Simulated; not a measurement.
A series of runs on Si3N4 (P6_3/m).

```
Si N
1.0
     7.60440    0.00000    0.00000
    -3.80220    6.58560    0.00000
     0.00000    0.00000    2.90630
Si N
6 8
Direct
  0.76848 0.17456 0.25000
  0.59392 0.76848 0.75000
  0.82544 0.59392 0.25000
  0.23152 0.82544 0.75000
  0.40608 0.23152 0.25000
  0.17456 0.40608 0.75000
  0.03050 0.33024 0.25000
  0.70026 0.03050 0.75000
  0.66976 0.70026 0.25000
  0.96950 0.66976 0.75000
  0.29974 0.96950 0.25000
  0.33024 0.29974 0.75000
  0.66667 0.33333 0.25000
  0.33333 0.66667 0.75000
```

The cell and positions come from the Crystallography Open Database and are kept as given unless a step says otherwise.

Gaps on one mesh (3×3×4 mesh, 607 empty bands, screening to 150 eV, PAW set soft_1 files) as the start is changed. Program: an electronic-structure code.

```csv
run,exact-exchange fraction,start gap (eV),G0W0 gap (eV)
PBE,0,4.394,6.129
PBE with 10 % exact exchange,0.1,5.273,6.483
PBE with 15 % exact exchange,0.15,5.717,6.651
PBE with 30 % exact exchange,0.3,7.065,7.121
PBE with 90 % exact exchange,0.9,12.641,8.626
```

Fit the last column against the exact-exchange fraction by a straight line and predict the withheld run, PBE with 40 % exact exchange (exact-exchange fraction = 0.4). How good is the prediction?

Least squares: the means are x = 0.29 and y = 7.002 eV; Σ(x − x̄)(y − ȳ) = 1.393 and Σ(x − x̄)² = 0.512, so the slope is 2.721.

G0W0: 6.213 +2.7208 x eV, with an r.m.s. residual of 0.059 eV. It predicts 7.301 eV; the run gave 7.410 eV, a miss of +0.109 eV, 4 % of the range of the series. The prediction is good.

The start's gap rises by 9.19 eV per unit and the G0W0 gap by 2.72 eV, 30 % of it: G0W0 removes part of the dependence on its start, not all.

Limits: not at the basis limit; coarse k mesh.

Measured cost of this study's runs, whether or not they are used above (G0W0, Si3N4, 14 atoms, k-mesh 3×3×4, cutoff 420 eV, 607 empty bands, screening cutoff 150 eV, contour deformation), all on 1 × NVIDIA H100 80GB HBM3 (shared by up to 6 runs) with 2 threads of AMD EPYC 7R13 (Zen 3), shared host:

| level | runs | wall time |
| --- | --- | --- |
| PBE | 1 | 19 s |
| PBE-type hybrid | 5 | 71 to 87 s each |

[Paths, hosts, dates, memory and timing lines, banners, echoed tables and standing remarks are left out of the program output.]

[Logs are printed without paths, hosts, clocks, repeated set-up lines and the standing remarks that a program may print on its own settings, such as how far it seeks lower states.]

[Runs of the session that timed out or met a known fault of the program may be left out.]

[Cells called generated may have been cut or substituted from an entry of the Crystallography Open Database or the Materials Project.]

[Hosts, paths, dates, database ids (printed as entryN), source tags and the programs' standing remarks are cut or masked in the printed files.]
